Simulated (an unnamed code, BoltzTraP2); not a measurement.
## VCl2O: band edges, effective masses and transport: cost of one run

unnamed code; DFT LDA+U, scalar-relativistic, plane waves, PAW. The cell holds 4 atoms.

The input, input.yaml:

```yaml
crystal:
  lattice:
    - [-1.75153, 6.586409, 1.869785]
    - [1.75153, -6.586409, 1.869785]
    - [1.75153, 6.586409, -1.869785]
  atoms:
    - { symbol: V, position: [0.937997, 0.937997, 0.0], spin: 0.89 }
    - { symbol: Cl, position: [0.869828, 0.495453, 0.374375] }
    - { symbol: Cl, position: [0.121078, 0.495453, 0.625625] }
    - { symbol: O, position: [0.486412, 0.486412, 0.0], spin: -0.16 }
kpoints:
  mp_grid: { grid: [8, 8, 8] }
hamiltonian:
  xc: lda
  hubbard: { sites: [{ species: V, l: d, u_eff: 3.25 }] }
scf:
  occupations: { method: gaussian, width: 0.1 }
output:
  forces: true
  stress: true
  eigenvalues: true
  populations: true
magnetization:
  spin_polarized: true
relax:
  adjacent_minimum: "off"
  f_tol: 0.05
  max_steps: 80
  cell: { stress_tol: 0.5 }
```

Launch:

```
$ dft run input.yaml --threads 2 --pin off --max-ram 5120MiB --backend cpu --events-out ev --progress --plain --runs-dir out
```

The cutoff in use is 420 eV. For reference, a run of the same kind (4 atoms, 280 k-points, 21 bands, 1,377 plane waves and two spins; 56 SCF cycles) took 2.9 min and 1.4 GiB on the same hardware.

**Question.** How long does this run take on 2 threads of Intel Xeon 6975P-C (Granite Rapids), shared host, and how much memory does it need?

Symmetry cuts the 8×8×8 mesh from 512 to 95 points. The run has 95 k-points, 22 bands, 1,389 plane waves and two spins. Taking the work of a cycle as k-points × spins × bands × plane waves, that is 0.36 times the reference, or 62 s at the reference's 56 cycles. The run needed 108 SCF cycles over 10 ionic steps, which makes it about 2 min. One copy of the wavefunctions takes 0.087 GiB at 16 bytes a coefficient, against 0.24 GiB in the reference; grids, projectors and work arrays come on top. Measured: about 2.1 min, with a peak of 0.76 GiB. The estimate holds within 25 %.

[Launcher and loader lines and one remark on files are left out of these logs.]

[Logs are printed without paths, hosts, clocks, repeated set-up lines and the standing remarks that a program may print on its own settings, such as how far it seeks lower states.]

[Hosts, paths, dates, database ids (printed as entryN), source tags and the programs' standing remarks are cut or masked in the printed files.]
